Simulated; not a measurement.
# Phonons of Bi2Se3 (Paraguanajuatite, R-3m) against volume, part 2 of 2

Aim: how do the optical modes of Bi2Se3 (Paraguanajuatite, R-3m) move with volume?

DFT PBEsol+D3(BJ), scalar-relativistic, plane waves, PAW; PAW set soft_1.

So far, highest optical mode at the zone centre (no LO-TO term) (cm⁻¹): step 5 (modes at rest) 183; step 7 (volume ratio 1.04) 177.

## 8. Relaxation of a member: 0.94 times the volume at rest

The cell is set to 0.94 times the volume at rest, and shape and atoms relax at that volume.

The input, input.yaml:

```yaml
crystal:
  lattice:
    - [2.002044342, 1.1558808398, 9.0090094512]
    - [-2.002044342, 1.1558808398, 9.0090094512]
    - [0.0, -2.3117616796, 9.0090094512]
  atoms:
    - { symbol: Se, position: [1.0, 0.0, 0.0] }
    - { symbol: Se, position: [0.2059430669, 0.2059430669, 0.2059430669] }
    - { symbol: Se, position: [0.7940569331, 0.7940569331, 0.7940569331] }
    - { symbol: Bi, position: [0.4024538938, 0.4024538938, 0.4024538938] }
    - { symbol: Bi, position: [0.5975461062, 0.5975461062, 0.5975461062] }
kpoints:
  mp_grid: { grid: [12, 12, 12] }
hamiltonian:
  xc: pbesol
  dispersion: d3bj
  pseudopotentials: { kind: paw, paw: { folder: soft_1 }, xc_functional: pbe }
scf:
  occupations: { method: gaussian, width: 0.1 }
output:
  forces: true
  stress: true
  eigenvalues: true
relax:
  adjacent_minimum: "off"
  f_tol: 0.001
  max_steps: 60
  cell: { stress_tol: 0.01, fix: [volume] }
```

Run with:

```bash
dft run input.yaml --threads 4 --pin off --max-ram 16384MiB --backend cpu --events-out ev --progress --plain --runs-dir out
```

Elapsed: 67 s, on 4 threads of Arm Neoverse V2, shared host; peak memory 1 GiB.

Step by step:

```
step  energy less that of the first step (eV)  largest force component (eV/Å)  pressure (GPa)  volume (Å³)
   1                                   0.0000                          0.1533            4.22       125.09
   2                                   0.0008                          0.1771            3.48       125.09
   3                                  -0.0030                          0.0045            3.87       125.09
   4                                  -0.0030                          0.0003            3.86       125.09
  5*                                  -0.0030                          0.0003            3.86       125.09
```

Relaxation steps marked * repeat the geometry before them on a plane-wave basis chosen anew for their cell, so energy and pressure can jump there. Relaxation step 2 was tried and not accepted.

Forces are held to the 12 operations that the run works with; a distortion that breaks them can't arise in this run.

```
conventional cell, symmetrised  before   after  change
                         a (Å)   4.004   4.004  +0.0 %
                         b (Å)   4.004   4.004  +0.0 %
                         c (Å)  27.027  27.022  -0.0 %
              volume (Å³/atom)   25.02   25.02  +0.0 %
```

The atoms that moved most (Å, as changes of fractional coordinates times the final cell):

```
atom     dx     dy      dz  length
 Se3  0.000  0.000   0.022   0.022
 Se2  0.000  0.000  -0.022   0.022
 Bi4  0.000  0.000   0.006   0.006
 Bi5  0.000  0.000  -0.006   0.006
```

Final coordinates:

```xyz
5
Lattice="2.0022 1.1560 9.0074 -2.0022 1.1560 9.0074 0.0000 -2.3120 9.0074" Properties=species:S:1:pos:R:3 pbc="T T T"
Se    2.0022    1.1560    9.0074
Se    0.0000    0.0000    5.5430
Se    0.0000    0.0000   21.4793
Bi    0.0000    0.0000   10.8813
Bi    0.0000    0.0000   16.1410
```

This step gave:

```yaml
pressure: 3.859 GPa
volume_per_atom: 25.02 Å³
gap_on_the_k_mesh: 0.1066 eV
```

The largest force component left is 0.30 meV/Å, at a pressure of 3.86 GPa.

## 9. Modes of this member: 0.94 times the volume at rest

The zone-centre modes follow for 0.94 times the volume at rest.

input.yaml, the sections that differ from step 8:

```yaml
crystal:
  lattice:
    - [2.0022179798, 1.1559810896, 9.0074469478]
    - [-2.0022179798, 1.1559810896, 9.0074469478]
    - [0.0, -2.3119621792, 9.0074469478]
  atoms:
    - { symbol: Se, position: [1.0, 0.0, 0.0] }
    - { symbol: Se, position: [0.2051273663, 0.2051273663, 0.2051273663] }
    - { symbol: Se, position: [0.7948726337, 0.7948726337, 0.7948726337] }
    - { symbol: Bi, position: [0.4026776569, 0.4026776569, 0.4026776569] }
    - { symbol: Bi, position: [0.5973223431, 0.5973223431, 0.5973223431] }
output:
  eigenvalues: true
phonons:
  method: dfpt
# kpoints, hamiltonian, scf: as in step 8
# relax: removed
```

It took 17 min on 4 threads; peak memory 7.8 GiB; 66 min of CPU time.

This step gave:

* sum-rule residual before enforcement: 1.18e-4 eV/Å²
* highest optical mode at the zone centre (no LO-TO term): 194.3 cm⁻¹
* lowest optical zone-centre mode: 53.33 cm⁻¹

Without the LO-TO term. Patterns of degenerate modes are one choice out of their space. The modes at Γ (shares of kinetic energy by element, %):

```
mode  frequency (cm⁻¹)  symmetry  Se %  Bi %
   1               0.0  acoustic    36    64
   2               0.0  acoustic    36    64
   3               0.0  acoustic    36    64
   4              53.3        Eg    14    86
   5              53.3        Eg    14    86
   6              91.4       A1g    27    73
   7             107.7        Eu    66    34
   8             107.7        Eu    66    34
   9             143.4        Eu    98     2
  10             143.4        Eu    98     2
  11             155.0       A2u    89    11
  12             161.7        Eg    86    14
  13             161.7        Eg    86    14
  14             176.8       A2u    75    25
  15             194.3       A1g    73    27
```

Without the LO-TO term the lowest optical mode is real, 53.3 cm⁻¹, and the highest lies at 194.3 cm⁻¹.

For the highest optical mode at the zone centre (no LO-TO term), step 5 gave 183 cm⁻¹; this run, with volume ratio 0.94, gives 194 cm⁻¹ (+6 %).

## 10. All members side by side

The members are set side by side, also those not shown above.

Each row is one cell with its response, relaxed at fixed volume as far as symmetry leaves anything free; energies are extrapolated to zero smearing, and E0 is that at rest; shape and atoms are relaxed in each cell where symmetry leaves them free; all runs use 12×12×12 k points and Gaussian smearing of 0.1 eV. State of the crystal along the series:

```
volume ratio  V (Å³/atom)  pressure (GPa)  E - E0 (meV/atom)  first cell vector (Å)  third cell vector (Å)  gap on mesh (eV)
        0.94        25.02           3.859               17.8                  9.299                  9.299            0.1066
        0.96        25.55            2.38              7.493                  9.366                  9.366             0.085
        0.98        26.08           1.099              1.771                  9.442                  9.442           0.05944
           1        26.61         1.93e-4                  0                  9.523                  9.523           0.02873
        1.02        27.15         -0.9119              1.564                  9.615                  9.615           0.01106
        1.04        27.68          -1.642              5.855                  9.719                  9.719           0.06265
```

Each mode is tracked from rest by its pattern, and modes that stay within 0.3 cm⁻¹ of each other stand once; shape and atoms are relaxed in each cell where symmetry leaves them free; all runs use 12×12×12 k points and Gaussian smearing of 0.1 eV. Optical modes along the series:

```
V (Å³/atom)  mode 4 Eg (cm⁻¹)  mode 6 A1g (cm⁻¹)  mode 7 Eu (cm⁻¹)  mode 9 Eu (cm⁻¹)  mode 11 to A2u (cm⁻¹)  mode 12 to Eg (cm⁻¹)  mode 14 A2u (cm⁻¹)  mode 15 A1g (cm⁻¹)
      25.02             53.33              91.38             107.7             143.4                    155                 161.7               176.8               194.3
      25.55             50.96              87.41             102.8             141.2                  151.6                 156.8               173.9                 190
      26.08             48.69              83.52             98.21             139.1                  148.7                 152.1               171.4               186.1
      26.61             46.57              79.76             93.93             137.2                  146.4                 147.8               169.2               182.7
      27.15             44.61              76.16             90.13             135.5                  144.7                 143.7               167.3               179.7
      27.68              42.9              72.82              86.9             134.1                  143.8                   140               165.8               177.4
```

From cubic fits (parabolas where under five rows exist) of ln ω and P against ln V through the rows within about 4 % of rest: γ = −d ln ω / d ln V and dω/dP = γ ω / B. Slopes at rest:

```
          mode  fitted frequency at rest (cm⁻¹)  Grüneisen parameter γ  dω/dP (cm⁻¹/GPa)
     mode 4 Eg                             46.6                    2.2              2.04
    mode 6 A1g                             79.8                   2.31              3.67
     mode 7 Eu                             93.9                   2.16              4.04
     mode 9 Eu                            137.2                   0.66               1.8
mode 11 to A2u                            146.4                   0.69              2.01
 mode 12 to Eg                            147.7                   1.43              4.22
   mode 14 A2u                            169.2                   0.62              2.07
   mode 15 A1g                            182.7                   0.87              3.18
```

## 11. Outcome

- members: 6
- highest optical mode at the zone centre (no LO-TO term), at rest: 182.7 cm⁻¹
- bulk modulus at rest: 50.2 GPa
- mode 11 to A2u, γ: 0.69
- mode 12 to Eg, γ: 1.43
- mode 14 A2u, γ: 0.62
- mode 15 A1g, γ: 0.87

**Reading.** The series spans -1.6 to 3.9 GPa, and the slope at rest gives a bulk modulus of 50 GPa. Among the modes in the table of slopes γ runs from 0.62 (mode 14 A2u) to 2.31 (mode 6 A1g). One k mesh and one cutoff serve the ground states and modes of all volumes. 3 further members of the series met a limit of time or did not converge and are missing. These are harmonic frequencies at zero temperature: anharmonic shifts, linewidths and thermal expansion are left out. Spin-orbit coupling is left out, which can matter for the heavy elements here. With no gap, or one that is small against the smearing, the frequencies hang on the k mesh and the smearing, most of all near Kohn anomalies. In the phonons the program holds the C6 weights of the dispersion term fixed, leaving out their change with coordination. The PAW files were made for PBE; the program adapts parts of them to the functional of the run, but their partial waves stay those of PBE, an approximation that was not tested in this session. Only the zone centre was solved, so an instability at another wavevector cannot show here.

Calculation against experiment:

| quantity | measured | PBEsol+D3(BJ), PAW; PAW set soft_1 |
| --- | --- | --- |
| lattice constant a (Å) | 4.1375 | 4.081 (-1.4 %) |
| lattice constant c (Å) | 28.6307 | 27.680 (-3.3 %) |
| Raman mode, Eg(1) (cm⁻¹) | 37.2 | 47 (+25.2 %) |
| Raman mode, A1g(1) (cm⁻¹) | 72.03 | 80 (+10.7 %) |
| Raman mode, Eg(2) (cm⁻¹) | 131.75 | 148 (+12.1 %) |
| Raman mode, A1g(2) (cm⁻¹) | 174.5 | 183 (+4.7 %) |
| infrared mode, Eu(1) bulk phonon (cm⁻¹) | 61 | 94 (+54.0 %) |
| infrared mode, Eu(2) bulk phonon (cm⁻¹) | 133 | 137 (+3.2 %) |

Measured values from arxiv:2002.03609 (2020) and arxiv:1611.05926 (2016).

Verdict: Measured modes were matched to the nearest mode of that symmetry; at PBEsol+D3(BJ), PAW; PAW set soft_1, 6 of them have a partner, and the computed frequencies miss them by 18.3 % on average (mean signed +18.3 %), which is a clear miss. The lattice constant a is off by -1.4 %: fair agreement. The lattice constant c is off by -3.3 %: a clear miss. The grades are ours: good and fair within 0.7 and 1.5 % for the lattice constant a, 0.8 and 2 % for the lattice constant c, 3 and 7 % for the Raman mode and 3 and 7 % for the infrared mode. For lattice constants, Raman mode and infrared mode the calculation has a static lattice, without zero-point motion or thermal expansion (measured at up to 300 K).

[Logs are printed without paths, hosts, clocks, repeated set-up lines and the standing remarks that a program may print on its own settings, such as how far it seeks lower states.]

[Hosts, paths, dates, database ids (printed as entryN), source tags and the programs' standing remarks are cut or masked in the printed files.]
